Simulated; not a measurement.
## Sc (P6_3/mmc, 2 atoms in the cell): in-plane stress against strain, fitted and tested on a withheld row

System: Sc (P6_3/mmc, 2 atoms in the cell), 2 Sc in the cell. From the study “Sc (P6_3/mmc, 2 atoms in the cell) under biaxial strain in the (0001) plane, that of a and b”.

Method: DFT LDA, scalar-relativistic, plane waves, PAW; PAW set soft_1. Settings shared by all rows: cutoff 420 eV, 15×15×8 k-mesh. The PAW files were made for PBE; the program adapts parts of them to the functional of the run, but their partial waves stay those of PBE, an approximation that was not tested in this session. Only the zone centre was solved, so an instability at another wavevector cannot show here.

Stress is positive in compression; energies are extrapolated to zero smearing, and E0 is that at rest; the edges not held and the atoms are relaxed in each cell; all runs use 15×15×8 k points and Methfessel-Paxton smearing of 0.2 eV.

Results; the value marked ? is withheld:

```tsv
strain (%)	in-plane stress (GPa)
-4	5.49
-3	4.16
-2	2.78
-1	1.38
0	0.00
1	-1.32
2	?
3	-3.72
4	-4.79
```

Q: What in-plane stress should the row at strain = 2 % hold? Fit a suitable law to the other rows.

**Law.** Hooke's law makes the stress proportional to the strain at first, and higher-order elasticity bends the line, so a cubic is fitted; stress is positive in compression. In symbols, σ = c0 + c1 x + c2 x² + c3 x³, x in %, with in-plane stress in GPa.

**Fit.** Least squares on 8 rows gives c0 = 0.01166, c1 = -1.354, c2 = 0.021667 and c3 = 0.0043397.

```tsv
strain (%)	computed	fit	computed − fit
-4	5.49	5.497	-0.007
-3	4.16	4.151	0.009
-2	2.78	2.772	0.008
-1	1.38	1.383	-0.003
0	0.00	0.012	-0.012
1	-1.32	-1.316	-0.004
3	-3.72	-3.738	0.018
4	-4.79	-4.780	-0.010
```

The slope at zero strain gives a biaxial modulus of −100 c1 = 135 GPa in the (0001) plane, that of a and b.

**Prediction.** At strain = 2 % the law predicts -2.575 GPa. The computed value is -2.56 GPa, 0.015 above the prediction (0.6 % of it). The row lies between fitted rows, so this is an interpolation. The miss is 1.5 times the rms residual of the fit, 0.010.

Measured cost of this study's runs, whether or not they are used above (LDA, Sc, 2 atoms, k-mesh 15×15×8, cutoff 420 eV), all on 4 threads of Intel Xeon at 2.50GHz (Skylake/Cascade Lake), shared host:

| run | runs | wall time |
| --- | --- | --- |
| cell relaxation | 11 | 13 to 32 s each |
| DFPT phonons | 9 | 42 to 61 s each |

[Logs are printed without paths, hosts, clocks, repeated set-up lines and the standing remarks that a program may print on its own settings, such as how far it seeks lower states.]

[Hosts, paths, dates, database ids (printed as entryN), source tags and the programs' standing remarks are cut or masked in the printed files.]
